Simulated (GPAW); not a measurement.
# ZrSi (Cmcm): the Zr L₃ absorption edge, part 2 of 2

Aim: the near-edge shape at the Zr L₃ edge of ZrSi (Cmcm), and what the core hole does to it.

GPAW 26.7.0; X-ray absorption from dipole matrix elements to empty bands, plane-wave PAW LDA.

So far. Step 3 (Spectrum without a core hole, Zr atom 1): Main maxima below 30 eV (height): 2.8 eV (2.35) and 20.4 eV (0.60). At an L edge the dipole rule selects empty d (and weakly s) states on the absorber, and the strong line at the onset measures the empty part of its d band. Step 5 (Spectrum with XCH, Zr atom 1): Main maxima below 30 eV (height): 1.8 eV (3.08) and 19.8 eV (0.55). 

## 7. Spectrum with XCH, Zr atom 1

A smaller cell brings the holes closer; here they are 3.7 Å apart.

Changed against the first core-hole run: supercell atoms from 16 to 4; the field's mesh follows (3×3×3 to 5×5×5).

Input file xas.py:

```python
import numpy as np
from ase import Atoms
from ase.parallel import parprint, paropen
from gpaw import GPAW, PW, FermiDirac, Mixer, MixerDif, setup_paths
from gpaw.test import gen
setup_paths.insert(0, '.')
gen('Zr', name='fch2p', xcname='LDA', corehole=(2, 1, 1), write_xml=True)
from gpaw.mpi import world
world.barrier()

atoms = Atoms('Zr2Si2',
    cell=[[0, 0, -3.748],
     [-3.764, 0, 0],
     [-1.882, 4.9585, 0]],
    scaled_positions=[[0.75, 0.6456, 0.7088],
     [0.25, 0.3544, 0.2912],
     [0.75, 0.9224, 0.1552],
     [0.25, 0.0776, 0.8448]],
    pbc=True)
atoms.calc = calc = GPAW(legacy_gpaw=True, mode=PW(430, force_complex_dtype=True), xc='LDA', setups={0: 'fch2p'},
    kpts={'size': (5, 5, 5), 'gamma': True}, occupations=FermiDirac(0.1),
    charge=-1, mixer=Mixer(0.1, 5, 50), maxiter=150,
    convergence={'density': 0.0001, 'eigenstates': 1e-6}, txt='scf.txt')
energy = atoms.get_potential_energy() + calc.get_reference_energy()
ef = calc.get_fermi_level()
out = dict(energy=energy, fermi=ef, forces=atoms.get_forces().tolist())
parprint(f'all-electron energy {energy:.4f} eV, Fermi level {ef:.4f} eV')
ev = np.array([[calc.get_eigenvalues(k, s) for k in range(len(calc.get_ibz_k_points()))] for s in range(calc.get_number_of_spins())])
out['homo'], out['lumo'], out['counts'] = ev[ev < ef].max(), ev[ev > ef].min(), sorted(set((ev < ef).sum((0, 2)).tolist()))
out['filled'] = (ev[:, 0] < ef).sum(1).tolist()

from ase.units import Ha
from gpaw.xas import dipole_matrix_elements
nb = int(calc.get_number_of_electrons() / 2) + 55
top, nb = nb, nb + 8 + nb // 12
nscf = calc.fixed_density(kpts={'size': (5, 5, 5), 'gamma': True}, nbands=nb,
    convergence={'bands': top, 'eigenstates': 5e-3}, maxiter=60, txt='nscf.txt')
cell = atoms.cell.array
ops = [cell.T @ U.T @ np.linalg.inv(cell.T) for U in nscf.wfs.kd.symmetry.op_scc]
E = np.arange(-6, 34, 0.1)
fwhm = np.interp(E, [4, 25], [1.57, 3.5])
Y, X, zero, highest = 0, 0, 1e9, 1e9
for spin in range(nscf.get_number_of_spins()):
    wfs = nscf.wfs
    mine = wfs.bd.get_slice()  # this rank's bands
    A = dipole_matrix_elements(wfs.setups[0])
    eps = np.zeros((wfs.kd.nibzkpts, nb))
    d = np.zeros((3, A.shape[1], wfs.kd.nibzkpts, nb), complex)
    for kpt in wfs.kpt_u:
        if kpt.s == spin and 0 in kpt.P_ani:
            eps[kpt.k, mine] = kpt.eps_n * Ha
            d[:, :, kpt.k, mine] = (kpt.weight * wfs.nspins / 2) ** 0.5 * np.inner(A, kpt.P_ani[0])
    world.sum(eps)
    world.sum(d)
    T = np.einsum('amkn,bmkn->abkn', d, d.conj()).real
    T = sum(np.einsum('ai,ijkn,bj->abkn', R, T, R) for R in ops) / len(ops)
    empty = eps > ef
    zero, highest = min(zero, eps[empty].min()), min(highest, eps[:, top - 1].min())
    lines = [(eps, T, empty)] if spin == 0 else lines + [(eps, T, empty)]
for eps, T, empty in lines:
    f = np.einsum('aakn->akn', T).reshape(3, -1)
    x = eps.ravel() - zero
    w = np.interp(x, E, fwhm) / 2.35482
    g = np.exp(-0.5 * ((E[:, None] - x) / w) ** 2) / (w * (2 * np.pi) ** 0.5)
    Y = Y + (f * empty.ravel()) @ g.T
    X = X + (f * ~empty.ravel()) @ g.T
out.update(E=E.round(2).tolist(), xas=Y.tolist(), xes=X.tolist(), zero=zero, valid=highest - zero, nk=len(eps), nb=nb)
for i in range(0, len(E), 10):
    parprint(f'{E[i]:7.2f}', *(f'{v:10.3e}' for v in Y[:, i]))
import json
with paropen('out.json', 'w') as f:
    json.dump(out, f)
```

Run with:

```sh
$ OMP_NUM_THREADS=1 mpirun -n 4 gpaw python xas.py
```

Elapsed: 18 s, on 4 MPI ranks of Intel Xeon 6975P-C (Granite Rapids), shared host; peak memory 0.26 GiB; 70 s of CPU time.

These settings depart from the first run's and aren't meant as converged.

Against the first run the r.m.s. difference is 9 %. The highest intensity below 24 eV goes from 1.8 eV (3.08) to 1.4 eV (3.13).

| E (eV) | first run | this run |
| --- | --- | --- |
| -2.0 | 0.00 | 0.00 |
| -0.5 | 0.52 | 0.46 |
| 1.0 | 2.60 | 2.92 |
| 2.5 | 2.61 | 2.21 |
| 4.0 | 1.62 | 1.75 |
| 5.5 | 1.11 | 1.03 |
| 7.0 | 0.78 | 0.79 |
| 8.5 | 0.67 | 0.72 |
| 10.0 | 0.60 | 0.58 |
| 11.5 | 0.54 | 0.56 |
| 13.0 | 0.57 | 0.54 |
| 14.5 | 0.54 | 0.53 |
| 16.0 | 0.47 | 0.49 |
| 17.5 | 0.48 | 0.48 |
| 19.0 | 0.54 | 0.54 |
| 20.5 | 0.54 | 0.55 |
| 22.0 | 0.48 | 0.47 |
| 23.5 | 0.44 | 0.43 |
| 25.0 | 0.43 | 0.42 |
| 26.5 | 0.43 | 0.43 |
| 28.0 | 0.44 | 0.45 |
| 29.5 | 0.48 | 0.49 |
| 31.0 | 0.54 | 0.55 |

## 8. Spectrum with XCH, Zr atom 1

This attempt departs from the first core-hole run: limit of SCF steps to 4.

xas.py, as its differences from that of step 7:

```diff
@@ -10,14 +10,26 @@
 
-atoms = Atoms('Zr2Si2',
-    cell=[[0, 0, -3.748],
-     [-3.764, 0, 0],
-     [-1.882, 4.9585, 0]],
-    scaled_positions=[[0.75, 0.6456, 0.7088],
-     [0.25, 0.3544, 0.2912],
-     [0.75, 0.9224, 0.1552],
-     [0.25, 0.0776, 0.8448]],
+atoms = Atoms('Zr8Si8',
+    cell=[[1.882, 4.9585, -3.748],
+     [1.882, -4.9585, -3.748],
+     [-7.528, 0, 0]],
+    scaled_positions=[[0.7294, 0.0206, 0.6875],
+     [0.2294, 0.5206, 0.9375],
+     [0.7294, 0.0206, 0.1875],
+     [0.2294, 0.5206, 0.4375],
+     [0.7706, 0.4794, 0.5625],
+     [0.2706, 0.9794, 0.8125],
+     [0.7706, 0.4794, 0.0625],
+     [0.2706, 0.9794, 0.3125],
+     [0.4526, 0.2974, 0.6875],
+     [0.9526, 0.7974, 0.9375],
+     [0.4526, 0.2974, 0.1875],
+     [0.9526, 0.7974, 0.4375],
+     [0.0474, 0.2026, 0.5625],
+     [0.5474, 0.7026, 0.8125],
+     [0.0474, 0.2026, 0.0625],
+     [0.5474, 0.7026, 0.3125]],
     pbc=True)
 atoms.calc = calc = GPAW(legacy_gpaw=True, mode=PW(430, force_complex_dtype=True), xc='LDA', setups={0: 'fch2p'},
-    kpts={'size': (5, 5, 5), 'gamma': True}, occupations=FermiDirac(0.1),
-    charge=-1, mixer=Mixer(0.1, 5, 50), maxiter=150,
+    kpts={'size': (3, 3, 3), 'gamma': True}, occupations=FermiDirac(0.1),
+    charge=-1, mixer=Mixer(0.1, 5, 50), maxiter=4,
     convergence={'density': 0.0001, 'eigenstates': 1e-6}, txt='scf.txt')
@@ -33,5 +45,5 @@
 from gpaw.xas import dipole_matrix_elements
-nb = int(calc.get_number_of_electrons() / 2) + 55
+nb = int(calc.get_number_of_electrons() / 2) + 209
 top, nb = nb, nb + 8 + nb // 12
-nscf = calc.fixed_density(kpts={'size': (5, 5, 5), 'gamma': True}, nbands=nb,
+nscf = calc.fixed_density(kpts={'size': (3, 3, 3), 'gamma': True}, nbands=nb,
     convergence={'bands': top, 'eigenstates': 5e-3}, maxiter=60, txt='nscf.txt')
```

The job ended after 26 s (4 MPI ranks; peak memory 0.34 GiB).

The step limit was set too low: the run stopped before it met its threshold, however near it may have come, and gives no result to build on.

## 9. What the core hole does

Both curves are counted from their own zero, so only the shift of weight within the empty states shows.

| E (eV) | no hole | XCH |
| --- | --- | --- |
| -2.0 | 0.00 | 0.00 |
| -1.0 | 0.05 | 0.15 |
| 0.0 | 0.46 | 1.17 |
| 1.0 | 1.12 | 2.60 |
| 2.0 | 1.90 | 3.03 |
| 3.0 | 2.34 | 2.06 |
| 4.0 | 1.95 | 1.62 |
| 5.0 | 1.75 | 1.29 |
| 6.0 | 1.40 | 0.96 |
| 7.0 | 1.08 | 0.78 |
| 8.0 | 0.89 | 0.68 |
| 9.0 | 0.83 | 0.66 |
| 10.0 | 0.76 | 0.60 |
| 11.0 | 0.68 | 0.53 |
| 12.0 | 0.65 | 0.55 |
| 13.0 | 0.63 | 0.57 |
| 14.0 | 0.62 | 0.55 |
| 15.0 | 0.60 | 0.52 |
| 16.0 | 0.55 | 0.47 |
| 17.0 | 0.51 | 0.46 |
| 18.0 | 0.51 | 0.50 |
| 19.0 | 0.55 | 0.54 |
| 20.0 | 0.60 | 0.55 |
| 21.0 | 0.59 | 0.53 |
| 22.0 | 0.54 | 0.48 |
| 23.0 | 0.49 | 0.45 |
| 24.0 | 0.46 | 0.43 |
| 25.0 | 0.44 | 0.43 |
| 26.0 | 0.44 | 0.42 |
| 27.0 | 0.44 | 0.43 |
| 28.0 | 0.45 | 0.44 |
| 29.0 | 0.46 | 0.46 |
| 30.0 | 0.48 | 0.50 |
| 31.0 | 0.52 | 0.54 |
| 32.0 | 0.55 | 0.58 |

With each curve scaled to its own mean, the area from −2 to 6 eV with the hole is 12.4 against 10.3, and the centre of weight from −1 to 20 eV moves by -1.1 eV: the hole pulls the absorber's empty states down.

## 10. Summary of results

```
absorber and edge             : Zr L₃, atom 1 of the ground-state input (counted from 1)
surroundings                  : 5 Si at 2.74 Å and 2 Si at 2.91 Å (7-fold, site symmetry m2m)
highest intensity below 24 eV : 1.8 eV above the zero, height 3.08
```

What this shows: The Zr L₃ edge of atom 1, with 5 Si at 2.74 Å and 2 Si at 2.91 Å (7-fold, site symmetry m2m), has its highest intensity of the first 24 eV at 1.8 eV above the zero, 3.1 times the mean level of the first 20 eV (Gaussian full width 1.57 eV up to 4 eV, rising linearly to 3.5 eV at 25 eV). With each curve scaled to its own mean, the area from −2 to 6 eV with the hole is 12.4 against 10.3, and the centre of weight from −1 to 20 eV moves by -1.1 eV: the hole pulls the absorber's empty states down. A cell with holes 3.7 Å apart changes the curve by 9 % r.m.s. (8 % after the best shift). At the Zr L₃ edge of atom 1 polarisation matters most near 1.8 eV, where the curves differ by 0.3 on this scale. Only the L₃ part is meant: spin–orbit coupling of the core level isn't computed and the L₂ copy isn't added. The script folds with a Gaussian, whereas the core hole's own line is a Lorentzian, so the onset is too steep and the first peak too high. The mesh is coarse (0.35 Å⁻¹ between points), so small maxima may be mesh ripples. The structure is a published determination, not relaxed.

[Logs are printed without paths, hosts, clocks, repeated set-up lines and the standing remarks that a program may print on its own settings, such as how far it seeks lower states.]

[Hosts, paths, dates, database ids (printed as entryN), source tags and the programs' standing remarks are cut or masked in the printed files.]

[Lists of maxima count a maximum above −3 eV only where it reaches 4 % of the highest in the window and stands out from its surroundings by 2 % of it (1.5 % where it reaches 55 %); shoulders and weaker maxima are passed over, and of the rest the first, up to two pre-edge ones and the few strongest are named.]
